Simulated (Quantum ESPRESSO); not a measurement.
## Li2O (Fm-3m): Raman and infrared activity

Aim: Raman and infrared lines of Li2O (Fm-3m).

Program: Quantum ESPRESSO 8.0 development, patched. Level of theory: DFT LDA, scalar-relativistic, plane waves, PseudoDojo norm-conserving pseudopotentials. Results are calculated unless marked as measured.

Experimental background.

“Metastable Cation-Disordered Niobium Tungsten Oxides as Li-ion Battery Anode Materials” (2023, arxiv:2306.08735) reports for Li2O, antifluorite, by Raman spectroscopy (reference compound, spectrum in the supplementary information): Raman mode (T2g) about 520 cm⁻¹ [reference compound quoted in passing for comparison; spectrum shown only in the …].

This is a report of a sequence of runs, with most program output left out.

**1. The starting structure**

Symmetry: Fm-3m, No. 225, cubic system. Conventional cell: a = 4.610 Å, b = 4.610 Å, c = 4.610 Å, α = 90.00°, β = 90.00°, γ = 90.00°. Li has 4 O at 2.00 Å nearest. Nearest to O lie 8 Li at 2.00 Å. Farther neighbours and most contacts between anions are not listed.

**2. A first look**

Before anything dear is run, a loose run with smearing shows whether this is a metal and how far the cell is from rest.

File probe.in:

```
 &control
    calculation='scf',
    prefix='x',
    outdir='./tmp',
    pseudo_dir='./pseudo',
    tprnfor=.true.,
    tstress=.true.,
    verbosity='high',
 /
 &system
    ibrav=0,
    nat=3,
    ntyp=2,
    ecutwfc=84.0,
    occupations='smearing',
    smearing='gaussian',
    degauss=0.01,
 /
 &electrons
    conv_thr=1.0d-07,
    mixing_beta=0.7,
    electron_maxstep=100,
 /
ATOMIC_SPECIES
 Li      6.9400  Li.upf
 O      15.9990  O.upf
CELL_PARAMETERS angstrom
    -2.305000000    0.000000000    2.305000000
     0.000000000    2.305000000    2.305000000
    -2.305000000    2.305000000    0.000000000
ATOMIC_POSITIONS crystal
 Li     0.750000000   0.750000000   0.750000000
 Li     0.250000000   0.250000000   0.250000000
 O      0.000000000   0.000000000   0.000000000
K_POINTS automatic
 6 6 6 0 0 0
```

Command:

```console
> OMP_NUM_THREADS=1 mpirun -n 4 pw.x -nk 4 -in probe.in > probe.out
```

The job ended after 3.5 s (4 MPI ranks of Intel Xeon at 2.70GHz, shared host; 8.2 s of CPU time).

This step gave:

* volume per atom: 8.164 Å³
* pressure: -6.388 GPa
* gap on the k-mesh: 4.840 eV

A gap of 4.8 eV opens on this mesh, so the crystal is taken as an insulator; the start stands at -6.4 GPa.

**3. Relaxation**

The relaxation runs at a cutoff a fifth above that of the response, since stress converges more slowly with the basis than frequencies do. Forces and stress are brought to rest with tight thresholds.

File relax.in:

```
 &control
    calculation='vc-relax',
    prefix='x',
    outdir='./tmp',
    pseudo_dir='./pseudo',
    tprnfor=.true.,
    tstress=.true.,
    forc_conv_thr=2.0d-05,
    etot_conv_thr=1.0d-07,
    nstep=40,
 /
 &system
    ibrav=0,
    nat=3,
    ntyp=2,
    ecutwfc=101,
    occupations='fixed',
    nbnd=8,
 /
 &electrons
    conv_thr=1.0d-11,
    mixing_beta=0.7,
    electron_maxstep=100,
 /
 &ions
 /
 &cell
    press_conv_thr=0.2,
 /
ATOMIC_SPECIES
 Li      6.9400  Li.upf
 O      15.9990  O.upf
CELL_PARAMETERS angstrom
    -2.305000000    0.000000000    2.305000000
     0.000000000    2.305000000    2.305000000
    -2.305000000    2.305000000    0.000000000
ATOMIC_POSITIONS crystal
 Li     0.750000000   0.750000000   0.750000000
 Li     0.250000000   0.250000000   0.250000000
 O      0.000000000   0.000000000   0.000000000
K_POINTS automatic
 8 8 8 0 0 0
```

Command:

```console
> OMP_NUM_THREADS=1 mpirun -n 4 pw.x -nk 4 -in relax.in > relax.out
```

Run time: 21 s. Hardware: 4 MPI ranks; 82 s of CPU time.

Relaxation path:

```
step  energy less that of the first step (eV)  largest force (eV/Å)  pressure (GPa)  volume (Å³)
   1                                   0.0000                0.0000           -6.33        24.49
   2                                  -0.0253                0.0000           -3.95        23.71
   3                                  -0.0389                0.0000            0.33        22.57
   4                                  -0.0389                0.0000           -0.02        22.65
   5                                  -0.0389                0.0000            0.00        22.65
   6                                  -0.0389                0.0000            0.00        22.65
```

```
conventional cell, symmetrised  before  after  change
                         a (Å)   4.610  4.491  -2.6 %
                         b (Å)   4.610  4.491  -2.6 %
                         c (Å)   4.610  4.491  -2.6 %
              volume (Å³/atom)    8.16   7.55  -7.5 %
```

The relaxed structure:

```xyz
3
Lattice="-2.2455 0.0000 2.2455 0.0000 2.2455 2.2455 -2.2455 2.2455 0.0000" Properties=species:S:1:pos:R:3 pbc="T T T"
Li   -3.3683    3.3683    3.3683
Li   -1.1228    1.1228    1.1228
O     0.0000    0.0000    0.0000
```

The last row of the table of steps is pw.x's closing run on a basis chosen anew for the final cell, so its energy can jump.

Numbers from this step:

- volume per atom: 7.549 Å³
- pressure: -0.001 GPa
- gap on the k-mesh: 4.984 eV

The volume changes by -7.5 % from the cell with which this run began.

**4. Self-consistent run for the response**

The response is built on this ground state, so it is converged far tighter than an energy would need. With a gap, occupations are fixed, which also allows the response to an electric field.

File scf.in:

```
 &control
    calculation='scf',
    prefix='x',
    outdir='./tmp',
    pseudo_dir='./pseudo',
    tprnfor=.true.,
    tstress=.true.,
 /
 &system
    ibrav=0,
    nat=3,
    ntyp=2,
    ecutwfc=84.0,
    occupations='fixed',
    nbnd=8,
 /
 &electrons
    conv_thr=1.0d-12,
    mixing_beta=0.7,
    electron_maxstep=100,
 /
ATOMIC_SPECIES
 Li      6.9400  Li.upf
 O      15.9990  O.upf
CELL_PARAMETERS angstrom
    -2.245547870    0.000000000    2.245547870
     0.000000000    2.245547870    2.245547870
    -2.245547870    2.245547870    0.000000000
ATOMIC_POSITIONS crystal
 Li     0.750000000   0.750000000   0.750000000
 Li     0.250000000   0.250000000   0.250000000
 O      0.000000000   0.000000000   0.000000000
K_POINTS automatic
 8 8 8 0 0 0
```

Command:

```console
> OMP_NUM_THREADS=1 mpirun -n 4 pw.x -nk 4 -in scf.in > scf.out
```

The job ended after 4.1 s (4 MPI ranks).

Numbers from this step:

| Quantity | Value |
| --- | --- |
| pressure | -0.032 GPa |

The cell stands at -0.032 GPa, close enough for phonons.

**5. Linear response at Γ**

At q = 0 one unit cell holds all displacements; symmetry groups them into irreducible representations that are solved one by one. The response to a field gives ε∞ and the Born charges, which polar modes need. Third-order response adds the Raman tensors.

File ph.in:

```
phonons
 &inputph
    prefix='x',
    outdir='./tmp',
    fildyn='g.dyn',
    tr2_ph=1.0d-18,
    epsil=.true.,
    lraman=.true.,
    elop=.true.,
 /
0.000000000000 0.000000000000 0.000000000000
```

Command:

```console
> OMP_NUM_THREADS=1 mpirun -n 4 ph.x -nk 4 -in ph.in > ph.out
```

The job ended after 1.9 min (4 MPI ranks; 7.7 min of CPU time).

This step gave:

```yaml
miss_of_the_charge_sum_rule: 1.10e-4 e
largest_acoustic_frequency_at_the_zone_centre_before_the_sum_rule: -2.14 cm⁻¹
highest_optical_zone_centre_mode_no_lo_to_term: 562.8 cm⁻¹
lowest_optical_zone_centre_mode: 481.0 cm⁻¹
mean_high_frequency_dielectric_constant: 2.898
largest_born_charge_in_size_third_of_the_trace: 1.778 e
```

Born charge (rows field, columns displacement), before the sum rule (e), principal values of the symmetric part by kind of site:

```
atom  atoms with these values    low  middle   high   mean
 Li1                        2   0.89    0.89   0.89   0.89
  O3                        1  -1.78   -1.78  -1.78  -1.78
```

In full for O3:

```
-1.78  0.00  0.00
 0.00 -1.78  0.00
 0.00  0.00 -1.78
```

High-frequency dielectric tensor:

```
2.90 0.00 0.00
0.00 2.90 0.00
0.00 0.00 2.90
```

The acoustic modes at Γ come out as far as 2.1 cm⁻¹ from zero, where they should vanish, a small numerical error; the Born charges miss their sum rule by 1.1e-4 e, which is good.

**6. Zone-centre analysis**

A rigid shift of the crystal must cost nothing, but grids and finite bases break this; the acoustic sum rule is imposed before the matrix is diagonalised again. With Born charges the intensities follow, and the static dielectric tensor.

File dynmat.in:

```
 &input
    fildyn='g.dyn',
    asr='simple',
    fileig='dynmat.eig',
    lperm=.true.,
 /
```

Command:

```console
> dynmat.x -in dynmat.in > dynmat.out
```

Wall time 0.7 s (1 thread).

This step gave:

```
mean static dielectric constant : 6.892
```

Unit eigenvectors of the mass-weighted matrix after the sum rule; no LO-TO term. Modes at Γ, with each element's share of the kinetic energy:

```
mode  frequency (cm⁻¹)  symmetry  Li %  O %
   1               0.0  acoustic    46   54
   2               0.0  acoustic    46   54
   3               0.0  acoustic    46   54
   4             481.0       T1u    54   46
   5             481.0       T1u    54   46
   6             481.0       T1u    54   46
   7             562.8       T2g   100    0
   8             562.8       T2g   100    0
   9             562.8       T2g   100    0
```

Displacements in mode 6 (481.0 cm⁻¹), the largest set to 1:
```
Li1  0.00  0.00 -1.00
Li2  0.00  0.00 -1.00
O3   0.00  0.00  0.87
```

Displacements in mode 8 (562.8 cm⁻¹), the largest set to 1:
```
Li1  0.00  0.00  1.00
Li2  0.00  0.00 -1.00
O3   0.00  0.00  0.00
```

Degenerate modes summed, no LO-TO term. Lines of the infrared spectrum (strongest = 100):

```
position (cm⁻¹)  lines merged  label  IR intensity, relative
            481             3    T1u                     100
            563             3    T2g                     0.0
```

Degenerate modes summed. Raman lines, with heights relative to the strongest:

```
position (cm⁻¹)  lines merged  label  Raman activity, relative
            481             3    T1u                       0.0
            563             3    T2g                       100
```

Static dielectric tensor (ions relaxed, fixed cell):

```
6.89 0.00 0.00
0.00 6.89 0.00
0.00 0.00 6.89
```

The rule moves no optical mode by more than 0.1 cm⁻¹.

**7. Sum rules set otherwise: a sum rule for molecules or wires on a crystal**

This rule also removes rotations, which suits molecules and not a crystal; it is tried to see the harm.

File dynmat.in:

```
 &input
    fildyn='g.dyn',
    asr='zero-dim',
    fileig='dynmat.eig',
    lperm=.true.,
 /
```

Command:

```console
> dynmat.x -in dynmat.in > dynmat.out
```

It took 0.67 s on 1 thread.

The program raised no error, yet the settings are not those of a careful run.

The fault: a sum rule for molecules or wires on a crystal; 2 optical modes are projected out to zero frequency, as if they were rotations, and the static dielectric tensor is spoilt.

For a crystal the rule has to be 'simple' or 'crystal'.

Zone-centre frequencies as printed; negative means imaginary. Modes:

```
mode  frequency (cm⁻¹)
   1                 0
   2                 0
   3                 0
   4                 0
   5                 0
   6               481
   7             534.1
   8             534.1
   9             562.8
```

**8. Sum rules set otherwise (asr no)**

Without the rule the raw error of the acoustic modes shows.

File dynmat.in:

```
 &input
    fildyn='g.dyn',
    asr='no',
    fileig='dynmat.eig',
    lperm=.true.,
 /
```

Command:

```console
> dynmat.x -in dynmat.in > dynmat.out
```

Run time: 0.68 s. Hardware: 1 thread.

Zone-centre frequencies as printed; negative means imaginary. Modes:

```
mode  frequency (cm⁻¹)
   1             -2.14
   2             -2.14
   3             -2.14
   4               481
   5               481
   6               481
   7             562.8
   8             562.8
   9             562.8
```

Against the first rule no mode moves by more than 2.2 cm⁻¹.

**9. The LO-TO splitting (1 0 0)**

A longitudinal polar mode sets up a macroscopic field that stiffens it; the term hangs on the direction from which q goes to zero.

File dynmat.in:

```
 &input
    fildyn='g.dyn',
    asr='simple',
    fileig='dynmat.eig',
    q(1)=1.0,
    q(2)=0.0,
    q(3)=0.0,
 /
```

Command:

```console
> dynmat.x -in dynmat.in > dynmat.out
```

Run time: 0.69 s. Hardware: 1 thread.

This step gave:

```yaml
highest_mode_moved_by_the_lo_to_term: 741.8 cm⁻¹
```

Zone-centre frequencies as printed; negative means imaginary. Modes:

```
mode  frequency (cm⁻¹)
   1                 0
   2                 0
   3                 0
   4               481
   5               481
   6             562.8
   7             562.8
   8             562.8
   9             741.8
```

The field moves one mode, from 481 to 742 cm⁻¹; the others stay.

**10. What came out**

- space group after relaxation: Fm-3m
- volume per atom: 7.55 Å³
- gap on the k-mesh: 4.98 eV
- highest optical zone-centre mode (no LO-TO term): 562.8 cm⁻¹
- lowest optical zone-centre mode: 481.0 cm⁻¹
- highest mode moved by the LO-TO term: 741.8 cm⁻¹
- mean high-frequency dielectric constant: 2.90
- largest Born charge in size (third of the trace): 1.78 e
- mean static dielectric constant: 6.89
- imaginary optical modes at the zone centre (no q mesh in this session): none

The largest Raman activity of Li2O (Fm-3m) lies at 563 cm⁻¹ and the strongest infrared line at 481 cm⁻¹ (transverse modes). At the LDA level the optical modes of Li2O (Fm-3m) at the zone centre (no LO-TO term) run from 481 to 563 cm⁻¹. Along the directions run, the highest mode that the macroscopic field moves lies at 742 cm⁻¹. Lattice motion raises the mean dielectric constant from 2.898 to 6.892. The Born charge of Li is 0.8890 e against a formal charge of +1, somewhat under it. Of the 6 optical modes, 3 are infrared active alone and 3 are Raman active alone; inversion symmetry keeps the two sets apart. These are harmonic frequencies at zero temperature: anharmonic shifts and linewidths and thermal expansion are left out. The build is a development version in which the Raman tensors of release 7.5 are mended; dynmat.x leaves out the electro-optic term of LO lines.

Computed beside measured:

```
              quantity  measured  LDA PseudoDojo norm-conserving, Quantum ESPRESSO
Raman mode, T2g (cm⁻¹)       520                                      563 (+8.2 %)
```

Measured values from arxiv:2306.08735 (2023).

Verdict: The Raman mode is off by +8.2 %: a clear miss. The grades are ours: good and fair within 3 and 7 % for the Raman mode. For Raman mode the calculation has a static lattice, without zero-point motion or thermal expansion.

[Host names and launcher messages were left out of these logs when they were recorded.]

[Logs are printed without paths, hosts, clocks, repeated set-up lines and the standing remarks that a program may print on its own settings, such as how far it seeks lower states.]

[Hosts, paths, dates, database ids (printed as entryN), source tags and the programs' standing remarks are cut or masked in the printed files.]
